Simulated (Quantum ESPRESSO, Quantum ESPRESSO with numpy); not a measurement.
# BAs: Seebeck coefficient, 300 K against p-type doping, fitted and tested on a withheld row

System: BAs, 1 B and 1 As in the cell, space group F-43m. Cell as run: a = 3.378, b = 3.378, c = 3.378 Å, angles 60.0, 60.0, 60.0°, 2 atoms. From the study “Carriers in BAs”.

Method: DFT LDA, scalar-relativistic, plane waves, PseudoDojo norm-conserving pseudopotentials (Quantum ESPRESSO 7.5). Settings shared by all rows: cutoff 80 Ry. The valence top is 3-fold degenerate, so holes have several branches whose masses depend on direction. Spin–orbit coupling, left out here, would split a branch off, which lowers the hole density of states and the p-type Seebeck coefficient. Semilocal functionals usually give gaps that are too small, and light masses that are too light along with them. Spin–orbit coupling is left out, which can shift and split bands of the heavier elements.

Mean of the diagonal.

The table, with one value held back:

```csv
p-type doping (cm⁻³),"Seebeck coefficient, 300 K (μV/K)"
1.000e17,700.4
1.000e18,502.5
3.000e18,?
1.000e19,308.9
3.000e19,223.0
1.000e20,135.1
3.000e20,65.7
1.000e21,30.8
```

**Question.** Fit the rows given and predict the Seebeck coefficient, 300 K at p-type doping = 3.000e18 cm⁻³.

**Law.** For a non-degenerate semiconductor the Seebeck coefficient moves by (k/e) ln 10 = 198 μV/K for each decade of carriers, a straight line in log10 n. Only rows with |S| over 200 μV/K (a picked bound, near the onset of degeneracy) and past any maximum of |S| are used. In symbols, S = c0 + c1 log10 n, with Seebeck coefficient, 300 K in μV/K.

**Fit.** Least squares on 4 rows: the means are 18.3693 for log10 n and 433.7 for the value; the sums about the means are Sxx = 3.63615 and Sxy = -702.704. So c1 = Sxy/Sxx = -193.255 and c0 = 433.7 − c1 × 18.3693 = 3983.65.

```csv
p-type doping (cm⁻³),log10 n,computed,fit,computed − fit
1.000e17,17,700.4,698.32,2.08
1.000e18,18,502.5,505.06,-2.56
1.000e19,19,308.9,311.81,-2.91
3.000e19,19.477,223.0,219.62,3.38
```

The slope is -193 μV/K a decade, 97 % of the non-degenerate 198.

**Prediction.** At p-type doping = 3.000e18 cm⁻³, log10 n = 18.477, so the law predicts 412.88 μV/K. The computed value is 408.9 μV/K, 3.98 below the prediction (1.0 % of it). The row lies between fitted rows, so this is an interpolation. The miss is 1.4 times the rms residual of the fit, 2.77.

Measured cost of this study's runs, whether or not they are used above (Quantum ESPRESSO's pw.x, LDA, BAs, 2 atoms, cutoff 80 Ry), all on 8 MPI ranks of Arm Neoverse V1, shared host:

| run | k-mesh | dense mesh | runs | wall time |
| --- | --- | --- | --- | --- |
| SCF | 6×6×6 | – | 1 | 1.8 s |
| SCF | 10×10×10 | – | 1 | 4.4 s |
| states at fixed density | 24×24×24 | 24×24×24 | 1 | 20 s |
| bands at fixed density | – | – | 3 | 2.1 to 7.4 s each |

Each time is that of one step. Some steps read the files of earlier runs, which need not all be listed here.

[Launcher and loader lines and one remark on files are left out of these logs.]

[Logs are printed without paths, hosts, clocks, repeated set-up lines and the standing remarks that a program may print on its own settings, such as how far it seeks lower states.]

[Hosts, paths, dates, database ids (printed as entryN), source tags and the programs' standing remarks are cut or masked in the printed files.]
